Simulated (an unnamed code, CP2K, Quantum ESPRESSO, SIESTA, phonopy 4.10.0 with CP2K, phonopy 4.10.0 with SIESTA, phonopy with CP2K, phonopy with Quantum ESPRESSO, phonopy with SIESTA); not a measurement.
# SiO2 (I-42d): frozen phonons in the unit cell, part 2 of 2

Is this structure of SiO2 (I-42d) stable at the zone centre, and do the programs agree?

Quantum ESPRESSO 7.5; DFT LDA, plane waves, GBRV ultrasoft pseudopotentials (first level; the others are named where they enter).

So far, highest optical zone-centre mode (no LO-TO term) (cm⁻¹): step 5 (force constants by phonopy, Quantum ESPRESSO LDA (own cell)) 1119.

**7. Displaced cells, CP2K LDA DZVP-MOLOPT-SR-GTH (own cell)**

Level of this step: DFT LDA, Gaussian and plane waves, DZVP-MOLOPT-SR-GTH basis, GTH pseudopotentials (CP2K).

Input file forces.py:

```python
import os
import numpy as np
from ase.io import read, write
from ase.units import Rydberg
from ase.calculators.cp2k import CP2K
from glob import glob

INP = '''&FORCE_EVAL
 &DFT
  &XC
   &XC_FUNCTIONAL PADE
   &END
  &END
  &MGRID
   REL_CUTOFF 60
  &END
  &QS
   EPS_DEFAULT 1E-12
  &END
  &KPOINTS
   SCHEME MONKHORST-PACK 6 6 6
   GAMMA_CENTERED T
  &END
  &SCF
   EPS_SCF 2E-8
   SCF_GUESS ATOMIC
   ADDED_MOS 12
   &DIAGONALIZATION
   &END
   &MIXING
    METHOD BROYDEN_MIXING
    ALPHA 0.2
    NBUFFER 10
   &END
   &SMEAR
    METHOD FERMI_DIRAC
    ELECTRONIC_TEMPERATURE 300
   &END
  &END
 &END
&END'''

def calculator(label):
    return CP2K(command='mpirun -n 4 cp2k.psmp -s', label=label, xc=None, basis_set='DZVP-MOLOPT-SR-GTH', basis_set_file='BASIS_MOLOPT',
                potential_file='GTH_POTENTIALS', pseudo_potential='GTH-PADE', cutoff=1200 * Rydberg, max_scf=200,
                stress_tensor=False, print_level='MEDIUM', inp=INP)

forces = []
for name in sorted(glob('POSCAR-*')):
    atoms = read(name, format='vasp')
    atoms.calc = calculator(name.replace('POSCAR', 'disp'))
    forces.append(atoms.get_forces())
    print(name, 'energy', round(atoms.get_potential_energy(), 6), 'eV  largest force', round(float(abs(forces[-1]).max()), 5), 'eV/A', flush=True)
    atoms.calc.close()
np.save('forces.npy', np.array(forces))
```

Input file POSCAR:

```
Si O 
 1.0000000000000000
    -2.3770511999999986    2.3770512000000008    3.6353601000000011
     2.3770512000000008   -2.3770511999999986    3.6353601000000015
     2.3770511999999995    2.3770511999999999   -3.6353601000000002
 Si  O  
   2   4
Direct
  0.0000000000000000 -0.0000000000000000  0.0000000000000000
  0.7500000000000001  0.2500000000000001  0.5000000000000002
  1.0012310999999998  0.6250000000000002  0.8762311000000002
  0.3750000000000000  0.2512311000000002  0.3762311000000001
  0.7487689000000000  0.1250000000000000  0.1237689000000000
  0.8750000000000000 -0.0012310999999999  0.6237689000000000
```

Input file displace.py:

```python
import phonopy
from phonopy.interface.calculator import read_crystal_structure, write_supercells_with_displacements

cell, info = read_crystal_structure('POSCAR', interface_mode='vasp')
ph = phonopy.Phonopy(cell, supercell_matrix=[1, 1, 1], primitive_matrix='P')
ph.generate_displacements(distance=0.02)
write_supercells_with_displacements('vasp', ph.supercell, ph.supercells_with_displacements)
ph.save('phonopy_disp.yaml')
print(len(ph.supercells_with_displacements), 'displaced supercells of', len(ph.supercell), 'atoms')
```

The run is started by

```console
python displace.py
python forces.py
```

What it wrote:

```text
POSCAR-001 energy -1968.594578 eV  largest force 0.617 eV/A
POSCAR-002 energy -1968.594204 eV  largest force 0.64246 eV/A
POSCAR-003 energy -1968.601693 eV  largest force 0.12471 eV/A
POSCAR-004 energy -1968.601739 eV  largest force 0.11925 eV/A
POSCAR-005 energy -1968.59494 eV  largest force 0.70362 eV/A
POSCAR-006 energy -1968.595249 eV  largest force 0.67145 eV/A
```

Numbers from this step:

```yaml
net_force_left_over_by_displaced_cell: 1.00e-5, 1.00e-5, 4.00e-4, 6.30e-4, 6.20e-4, 4.10e-4 eV/Å
```

The largest force components lie between 0.12 and 0.70 eV/Å.

**8. Force constants by phonopy, CP2K LDA DZVP-MOLOPT-SR-GTH (own cell)**

Input file phonons.py:

```python
import numpy as np
import phonopy

ph = phonopy.load('phonopy_disp.yaml', produce_fc=False, is_nac=False)
f = np.load('forces.npy')
ph.forces = f - f.mean(axis=1, keepdims=True)
ph.produce_force_constants()
ph.symmetrize_force_constants()
ph.run_qpoints([[0, 0, 0]])
print('THz', np.round(ph.qpoints.frequencies[0], 3))
ph.set_irreps([0, 0, 0], degeneracy_tolerance=0.05)
ph.show_irreps()
```

The run is started by

```console
python phonons.py
```

What it wrote:

```text
THz [-0.    -0.    -0.     4.924  4.924 10.538 12.138 12.351 13.061 13.389
 13.389 23.237 23.766 23.766 31.036 31.49  31.49  31.923]

-------------------------------
  Irreducible representations
-------------------------------
q-point: [0. 0. 0.]
Point group: -42m
Point group at q-point: -42m

Original rotation matrices:

     1         2         3         4         5         6
 --------  --------  --------  --------  --------  --------
  1  0  0   0 -1  0   0  1 -1  -1  0  1  -1  0  0   0  1  0
  0  1  0   0 -1  1   1  0 -1  -1  0  0  -1  0  1   1  0  0
  0  0  1   1 -1  0   0  0 -1  -1  1  0  -1  1  0   0  0  1

     7         8
 --------  --------
  0 -1  1   1  0 -1
  0 -1  0   0  1 -1
  1 -1  0   0  0 -1

Transformation matrix:

-0.500  0.500  0.500
 0.500 -0.500  0.500
 0.500  0.500 -0.500

Rotation matrices after transformation matrix:

     E        S4        C2z       S4        C2'       sgd
 --------  --------  --------  --------  --------  --------
  1  0  0   0  1  0  -1  0  0   0 -1  0   1  0  0   0  1  0
  0  1  0  -1  0  0   0 -1  0   1  0  0   0 -1  0   1  0  0
  0  0  1   0  0 -1   0  0  1   0  0 -1   0  0 -1   0  0  1

    C2'       sgd
 --------  --------
 -1  0  0   0 -1  0
  0  1  0  -1  0  0
  0  0 -1   0  0  1

Character table:

  1 (  -0.000): Not found. Try adjusting tolerance value in IRREPS.
    ( 3,   0.0) ( 1, 180.0) ( 1, 180.0) ( 1, 180.0) ( 1, 180.0) ( 1,   0.0)
    ( 1, 180.0) ( 1,   0.0)

  4 (   4.924): E
    ( 2,   0.0) ( 0,   0.0) ( 2, 180.0) ( 0,   0.0) ( 0,   0.0) ( 0,   0.0)
    ( 0,   0.0) ( 0,   0.0)

  6 (  10.538): A2
    ( 1,   0.0) ( 1,   0.0) ( 1,   0.0) ( 1,   0.0) ( 1, 180.0) ( 1, 180.0)
    ( 1, 180.0) ( 1, 180.0)

  7 (  12.138): A1
    ( 1,   0.0) ( 1,   0.0) ( 1,   0.0) ( 1,   0.0) ( 1,   0.0) ( 1,   0.0)
    ( 1,   0.0) ( 1,   0.0)

  8 (  12.351): B2
    ( 1,   0.0) ( 1, 180.0) ( 1,   0.0) ( 1, 180.0) ( 1, 180.0) ( 1,   0.0)
    ( 1, 180.0) ( 1,   0.0)

  9 (  13.061): B1
    ( 1,   0.0) ( 1, 180.0) ( 1,   0.0) ( 1, 180.0) ( 1,   0.0) ( 1, 180.0)
    ( 1,   0.0) ( 1, 180.0)

 10 (  13.389): E
    ( 2,   0.0) ( 0,   0.0) ( 2, 180.0) ( 0,   0.0) ( 0,   0.0) ( 0,   0.0)
    ( 0,   0.0) ( 0,   0.0)

 12 (  23.237): B1
    ( 1,   0.0) ( 1, 180.0) ( 1,   0.0) ( 1, 180.0) ( 1,   0.0) ( 1, 180.0)
    ( 1,   0.0) ( 1, 180.0)

 13 (  23.766): E
    ( 2,   0.0) ( 0,   0.0) ( 2, 180.0) ( 0,   0.0) ( 0,   0.0) ( 0,   0.0)
    ( 0,   0.0) ( 0,   0.0)

 15 (  31.036): B2
    ( 1,   0.0) ( 1, 180.0) ( 1,   0.0) ( 1, 180.0) ( 1, 180.0) ( 1,   0.0)
    ( 1, 180.0) ( 1,   0.0)

 16 (  31.490): E
    ( 2,   0.0) ( 0,   0.0) ( 2, 180.0) ( 0,   0.0) ( 0,   0.0) ( 0,   0.0)
    ( 0,   0.0) ( 0,   0.0)

 18 (  31.923): A2
    ( 1,   0.0) ( 1,   0.0) ( 1,   0.0) ( 1,   0.0) ( 1, 180.0) ( 1, 180.0)
    ( 1, 180.0) ( 1, 180.0)
```

Numbers from this step:

* highest optical zone-centre mode (no LO-TO term): 1065 cm⁻¹
* lowest optical zone-centre mode: 164.2 cm⁻¹

No LO-TO term; unit eigenvectors of the mass-weighted matrix. Modes at Γ, with each element's share of the kinetic energy:

```tsv
mode	frequency (cm⁻¹)	Si %	O %
1	0.0	47	53
2	0.0	47	53
3	0.0	47	53
4	164.3	3	97
5	164.3	3	97
6	351.5	0	100
7	404.9	0	100
8	412.0	30	70
9	435.7	18	82
10	446.6	49	51
11	446.6	49	51
12	775.1	82	18
13	792.7	78	22
14	792.7	78	22
15	1035.3	24	76
16	1050.4	24	76
17	1050.4	24	76
18	1064.8	0	100
```

Displacements in mode 5 (164.3 cm⁻¹), the largest set to 1:
```
Si1  0.22  0.04  0.00
Si2 -0.01 -0.22  0.00
O3  -0.73 -0.48  1.00
O4   0.54  0.64 -0.88
O5  -0.73 -0.48 -1.00
O6   0.54  0.64  0.88
```

Displacements in mode 17 (1050.4 cm⁻¹), the largest set to 1:
```
Si1 -0.62  0.01  0.00
Si2 -0.38 -0.48  0.00
O3   1.00 -0.06  0.83
O4  -0.12  0.47  0.39
O5   1.00 -0.06 -0.83
O6  -0.12  0.47 -0.39
```

The highest optical mode goes from 1119 cm⁻¹ in the first level to 1065 cm⁻¹, in a cell 6.7 % smaller.

**9. The two compared: Quantum ESPRESSO LDA GBRV ultrasoft 45 (own cell) and CP2K LDA DZVP-MOLOPT-SR-GTH 1200 (own cell)**

Modes are matched by rank at each shared wavevector, so modes of unlike symmetry can be paired where their order differs.

Numbers from this step:

- root-mean-square difference: 27.71 cm⁻¹
- largest difference: 54.08 cm⁻¹

The 12 of 15 modes that differ most. Frequencies side by side:

```tsv
q (reciprocal lattice)	mode	Quantum ESPRESSO LDA GBRV ultrasoft 45 (own cell) (cm⁻¹)	CP2K LDA DZVP-MOLOPT-SR-GTH 1200 (own cell) (cm⁻¹)
0 0 0	4	138.7	164.2
0 0 0	5	138.7	164.2
0 0 0	6	341.3	351.5
0 0 0	7	357.6	404.9
0 0 0	9	426	435.7
0 0 0	12	769.4	775.1
0 0 0	13	785	792.7
0 0 0	14	785	792.7
0 0 0	15	1077	1035
0 0 0	16	1088	1050
0 0 0	17	1088	1050
0 0 0	18	1119	1065
```

The largest difference on the solved modes is 54.1 cm⁻¹, 4.8 % of the first level's highest frequency, between 1119 and 1065 cm⁻¹ as paired by rank.

**10. Relaxing the atoms, SIESTA LDA SZP**

The cell is kept, and the atoms are brought to rest at this level, so that the force constants belong to its own geometry. Strictly confined atomic orbitals (SZP) keep the basis small; forces then carry an error of the basis and a ripple from the real-space grid.

This step: DFT LDA, numerical atomic orbitals (SZP), PseudoDojo norm-conserving pseudopotentials converted to PSML (SIESTA 5.4.2).

Input file relax.py:

```python
import os
import numpy as np
from ase.io import read, write
from ase.units import Rydberg
from ase.calculators.siesta import Siesta
from ase.calculators.siesta.parameters import Species
from ase.constraints import FixSymmetry
from ase.optimize import BFGS

def calculator(label):
    return Siesta(label='siesta', directory=label, command='mpirun -n 4 siesta < PREFIX.fdf > PREFIX.out', xc='PW92', basis_set='SZP',
                  energy_shift=0.002 * Rydberg, mesh_cutoff=800 * Rydberg, spin='non-polarized', pseudo_path=os.path.abspath('pseudo'), symlink_pseudos=True,
                  species=[Species(symbol=e, basis_set='SZP', pseudopotential=e + '.psml') for e in ['Si', 'O']],
                  fdf_arguments={'kgrid.MonkhorstPack': ['6 0 0 0.0', '0 6 0 0.0', '0 0 6 0.0'], 'SCF.DM.Tolerance': 1e-6, 'MaxSCFIterations': 200, 'SCF.MustConverge': True,
                                 'ElectronicTemperature': '0.01 eV', 'SCF.Mixer.Weight': 0.2, 'SCF.Mixer.History': 8, 'Diag.ParallelOverK': True,
                                 'Grid.CellSampling': ['0.5 0.5 0.0', '0.5 0.0 0.5', '0.0 0.5 0.5']})

atoms = read('POSCAR')
atoms.set_constraint(FixSymmetry(atoms, symprec=1e-3))
atoms.calc = calculator('relax')
opt = BFGS(atoms, trajectory='relax.traj')
if not opt.run(fmax=0.002, steps=80):
    raise RuntimeError('relaxation not converged')
print('cell', atoms.cell.cellpar().round(4), 'volume per atom', round(atoms.get_volume() / len(atoms), 4))
```

Input file POSCAR:

```
Si O 
 1.0000000000000000
    -2.4579098000000008    2.4579097999999973    3.6426894999999986
     2.4579097999999990   -2.4579097999999981    3.6426894999999981
     2.4579097999999995    2.4579097999999973   -3.6426894999999990
 Si  O  
   2   4
Direct
  0.0000000000000000  0.0000000000000000  0.0000000000000000
  0.7499999999999999  0.2500000000000000  0.5000000000000000
  0.9767357999999999  0.6250000000000001  0.8517357999999999
  0.3749999999999999  0.2267358000000000  0.3517358000000000
  0.7732642000000000  0.1249999999999999  0.1482642000000000
  0.8749999999999998  0.0232641999999999  0.6482641999999998
```

The run is started by

```console
python relax.py
```

What it wrote:

```text
[clock times left out]
Step          Energy          fmax
BFGS:    0    -2031.906293        0.774612
BFGS:    1    -2031.939047        0.704848
BFGS:    2    -2032.071485        0.153829
BFGS:    3    -2032.076928        0.017019
BFGS:    4    -2032.076996        0.000258
cell [  5.0351   5.0351   5.0351 121.5607 121.5607  87.3174] volume per atom 14.6711
```

Relaxation path:

```tsv
step	energy less that of the first step (eV)	largest force (eV/Å)
1	0.0000	0.7746
2	-0.0328	0.7048
3	-0.1652	0.1538
4	-0.1706	0.0170
5	-0.1707	0.0003
```

The atoms that moved most (Å):

```tsv
atom	dx	dy	dz	length
O6	-0.105	0.000	0.000	0.105
O4	0.105	0.000	0.000	0.105
O5	0.000	-0.105	0.000	0.105
O3	0.000	0.105	0.000	0.105
```

Final coordinates:

```
CELL_PARAMETERS angstrom
-2.45791 2.45791 3.64269
2.45791 -2.45791 3.64269
2.45791 2.45791 -3.64269
ATOMIC_POSITIONS crystal
Si 0.00000 0.00000 0.00000
Si 0.75000 0.25000 0.50000
O 0.99806 0.62500 0.87306
O 0.37500 0.24806 0.37306
O 0.75194 0.12500 0.12694
O 0.87500 0.00194 0.62694
```

Numbers from this step:

```
volume per atom : 14.67 Å³
```

The free energy falls by 28.5 meV an atom, and the optimiser's largest gradient ends at 2.6e-4 eV/Å.

**11. Forces on displaced atoms, SIESTA LDA SZP**

Input file forces.py:

```python
import os
import numpy as np
from ase.io import read, write
from ase.units import Rydberg
from ase.calculators.siesta import Siesta
from ase.calculators.siesta.parameters import Species
from glob import glob

def calculator(label):
    return Siesta(label='siesta', directory=label, command='mpirun -n 4 siesta < PREFIX.fdf > PREFIX.out', xc='PW92', basis_set='SZP',
                  energy_shift=0.002 * Rydberg, mesh_cutoff=800 * Rydberg, spin='non-polarized', pseudo_path=os.path.abspath('pseudo'), symlink_pseudos=True,
                  species=[Species(symbol=e, basis_set='SZP', pseudopotential=e + '.psml') for e in ['Si', 'O']],
                  fdf_arguments={'kgrid.MonkhorstPack': ['6 0 0 0.0', '0 6 0 0.0', '0 0 6 0.0'], 'SCF.DM.Tolerance': 1e-6, 'MaxSCFIterations': 200, 'SCF.MustConverge': True,
                                 'ElectronicTemperature': '0.01 eV', 'SCF.Mixer.Weight': 0.2, 'SCF.Mixer.History': 8, 'Diag.ParallelOverK': True,
                                 'Grid.CellSampling': ['0.5 0.5 0.0', '0.5 0.0 0.5', '0.0 0.5 0.5']})

forces = []
for name in sorted(glob('POSCAR-*')):
    atoms = read(name, format='vasp')
    atoms.calc = calculator(name.replace('POSCAR', 'disp'))
    forces.append(atoms.get_forces())
    print(name, 'energy', round(atoms.get_potential_energy(), 6), 'eV  largest force', round(float(abs(forces[-1]).max()), 5), 'eV/A', flush=True)
np.save('forces.npy', np.array(forces))
```

Input file POSCAR:

```
Si O 
 1.0000000000000000
    -2.4579098000000008    2.4579097999999973    3.6426894999999986
     2.4579097999999990   -2.4579097999999981    3.6426894999999981
     2.4579097999999995    2.4579097999999973   -3.6426894999999990
 Si  O  
   2   4
Direct
  0.0000000000000000  0.0000000000000000  0.0000000000000000
  0.7499999999999999  0.2500000000000000  0.5000000000000000
  0.9980617999999999  0.6250000000000001  0.8730618000000000
  0.3750000000000001  0.2480618000000000  0.3730618000000001
  0.7519382000000001  0.1250000000000000  0.1269382000000001
  0.8749999999999999  0.0019381999999999  0.6269381999999999
```

displace.py is that of step 7.

The run is started by

```console
python displace.py
python forces.py
```

What it wrote:

```text
POSCAR-001 energy -2032.068599 eV  largest force 0.58736 eV/A
POSCAR-002 energy -2032.068225 eV  largest force 0.61318 eV/A
POSCAR-003 energy -2032.075785 eV  largest force 0.11875 eV/A
POSCAR-004 energy -2032.075811 eV  largest force 0.11532 eV/A
POSCAR-005 energy -2032.069191 eV  largest force 0.68449 eV/A
POSCAR-006 energy -2032.069511 eV  largest force 0.65274 eV/A
```

Numbers from this step:

| Quantity | Value |
| --- | --- |
| net force left over, by displaced cell | 3.00e-5, 5.00e-5, 5.00e-5, 7.00e-5, 5.00e-5, 5.00e-5 eV/Å |

The largest force components lie between 0.12 and 0.68 eV/Å.

**12. From forces to phonons, SIESTA LDA SZP**

phonons.py is that of step 8.

The run is started by

```console
python phonons.py
```

What it wrote:

```text
THz [-0.     0.     0.     4.255  4.255  9.727 11.336 11.37  12.287 12.623
 12.623 23.25  24.191 24.191 30.444 31.099 31.099 31.233]

-------------------------------
  Irreducible representations
-------------------------------
q-point: [0. 0. 0.]
Point group: -42m
Point group at q-point: -42m

Original rotation matrices:

     1         2         3         4         5         6
 --------  --------  --------  --------  --------  --------
  1  0  0   0 -1  0   0  1 -1  -1  0  1  -1  0  0   0  1  0
  0  1  0   0 -1  1   1  0 -1  -1  0  0  -1  0  1   1  0  0
  0  0  1   1 -1  0   0  0 -1  -1  1  0  -1  1  0   0  0  1

     7         8
 --------  --------
  0 -1  1   1  0 -1
  0 -1  0   0  1 -1
  1 -1  0   0  0 -1

Transformation matrix:

-0.500  0.500  0.500
 0.500 -0.500  0.500
 0.500  0.500 -0.500

Rotation matrices after transformation matrix:

     E        S4        C2z       S4        C2'       sgd
 --------  --------  --------  --------  --------  --------
  1  0  0   0  1  0  -1  0  0   0 -1  0   1  0  0   0  1  0
  0  1  0  -1  0  0   0 -1  0   1  0  0   0 -1  0   1  0  0
  0  0  1   0  0 -1   0  0  1   0  0 -1   0  0 -1   0  0  1

    C2'       sgd
 --------  --------
 -1  0  0   0 -1  0
  0  1  0  -1  0  0
  0  0 -1   0  0  1

Character table:

  1 (  -0.000): Not found. Try adjusting tolerance value in IRREPS.
    ( 3,   0.0) ( 1, 180.0) ( 1, 180.0) ( 1, 180.0) ( 1, 180.0) ( 1,   0.0)
    ( 1, 180.0) ( 1,   0.0)

  4 (   4.255): E
    ( 2,   0.0) ( 0,   0.0) ( 2, 180.0) ( 0,   0.0) ( 0,   0.0) ( 0,   0.0)
    ( 0,   0.0) ( 0,   0.0)

  6 (   9.727): A2
    ( 1,   0.0) ( 1,   0.0) ( 1,   0.0) ( 1,   0.0) ( 1, 180.0) ( 1, 180.0)
    ( 1, 180.0) ( 1, 180.0)

  7 (  11.336): Not found. Try adjusting tolerance value in IRREPS.
[...]
9 (  12.287): B1
[...]
10 (  12.623): E
[...]
12 (  23.250): B1
[...]
13 (  24.191): E
[...]
15 (  30.444): B2
[...]
16 (  31.099): E
    ( 2,   0.0) ( 0,   0.0) ( 2, 180.0) ( 0,   0.0) ( 0,   0.0) ( 0,   0.0)
    ( 0,   0.0) ( 0,   0.0)

 18 (  31.233): A2
    ( 1,   0.0) ( 1,   0.0) ( 1,   0.0) ( 1,   0.0) ( 1, 180.0) ( 1, 180.0)
    ( 1, 180.0) ( 1, 180.0)
```

Worked out from the results:

```
highest optical zone-centre mode (no LO-TO term) : 1042 cm⁻¹
lowest optical zone-centre mode                  : 141.9 cm⁻¹
```

No LO-TO term; unit eigenvectors of the mass-weighted matrix. The modes at Γ (shares of kinetic energy by element, %):

```tsv
mode	frequency (cm⁻¹)	Si %	O %
1	0.0	47	53
2	0.0	47	53
3	0.0	47	53
4	141.9	3	97
5	141.9	3	97
6	324.5	0	100
7	378.1	0	100
8	379.3	30	70
9	409.8	19	81
10	421.1	47	53
11	421.1	47	53
12	775.5	81	19
13	806.9	79	21
14	806.9	79	21
15	1015.5	23	77
16	1037.3	25	75
17	1037.3	25	75
18	1041.8	0	100
```

The highest optical mode goes from 1119 cm⁻¹ in the first level to 1042 cm⁻¹ in the same cell.

**13. Side by side: Quantum ESPRESSO LDA GBRV ultrasoft 45 (own cell) and SIESTA LDA SZP**

Modes are paired by rank here, not by symmetry.

Numbers from this step:

- root-mean-square difference: 36.39 cm⁻¹
- largest difference: 77.1 cm⁻¹

The 12 of 15 modes that differ most. Frequencies side by side:

```tsv
q (reciprocal lattice)	mode	Quantum ESPRESSO LDA GBRV ultrasoft 45 (own cell) (cm⁻¹)	SIESTA LDA SZP (cm⁻¹)
0 0 0	6	341.3	324.5
0 0 0	7	357.6	378.1
0 0 0	8	417.2	379.3
0 0 0	9	426	409.9
0 0 0	10	447.8	421.1
0 0 0	11	447.8	421.1
0 0 0	13	785	806.9
0 0 0	14	785	806.9
0 0 0	15	1077	1016
0 0 0	16	1088	1037
0 0 0	17	1088	1037
0 0 0	18	1119	1042
```

The largest difference on the solved modes is 77.1 cm⁻¹, 6.9 % of the first level's highest frequency, between 1119 and 1042 cm⁻¹ as paired by rank.

**14. All levels side by side**

Results are set side by side.

Optical modes at the zone centre, no LO-TO term. Levels:

```tsv
level	volume (Å³/atom)	highest (cm⁻¹)	median (cm⁻¹)	lowest optical (cm⁻¹)	imaginary modes
Quantum ESPRESSO LDA GBRV ultrasoft 45 (own cell)	14.67	1119	447.8	138.7	0
CP2K LDA DZVP-MOLOPT-SR-GTH 1200 (own cell)	13.69	1065	446.6	164.2	0
SIESTA LDA SZP	14.67	1042	421.1	141.9	0
```

The highest mode spans 1041.8 to 1118.9 cm⁻¹ over the rows.

**15. What came out**

* space group after relaxation: I-42d
* highest and lowest optical mode, Quantum ESPRESSO LDA GBRV ultrasoft 45 (own cell): 1119 and 139 cm⁻¹
* highest and lowest optical mode, CP2K LDA DZVP-MOLOPT-SR-GTH 1200 (own cell): 1065 and 164 cm⁻¹
* highest and lowest optical mode, SIESTA LDA SZP: 1042 and 142 cm⁻¹
* highest optical zone-centre mode (no LO-TO term) (first level): 1119 cm⁻¹

In words: With Quantum ESPRESSO LDA the optical modes of SiO2 at the zone centre run from 139 to 1119 cm⁻¹, so it is stable at Γ. Without the LO-TO term the highest polar mode is the transverse one. In the first level's cell, SIESTA LDA SZP misses Quantum ESPRESSO LDA GBRV ultrasoft 45 by 3.3 % of its highest frequency (root mean square). Each in its own relaxed cell, CP2K LDA DZVP-MOLOPT-SR-GTH 1200 misses Quantum ESPRESSO LDA GBRV ultrasoft 45 by 2.5 % of its highest frequency (root mean square). CP2K LDA DZVP-MOLOPT-SR-GTH 1200 (own cell) and SIESTA LDA SZP stand 2.0 % apart by the same measure. The cell of CP2K LDA DZVP-MOLOPT-SR-GTH 1200 differs by 6.7 % in volume, so its closeness in frequency holds a cancellation. Where modes are paired by rank, a crossing of modes can hide larger changes than these shares show. No row of the table has an imaginary mode at the zone centre; other wavevectors were not solved. No LO-TO term was added to the displaced-cell results, so polar modes near Γ lack their splitting. These are harmonic frequencies at zero temperature: anharmonic shifts and linewidths and thermal expansion are left out.

[Host names and launcher messages were left out of these logs when they were recorded.]

[Logs are printed without paths, hosts, clocks, repeated set-up lines and the standing remarks that a program may print on its own settings, such as how far it seeks lower states.]

[Hosts, paths, dates, database ids (printed as entryN), source tags and the programs' standing remarks are cut or masked in the printed files.]
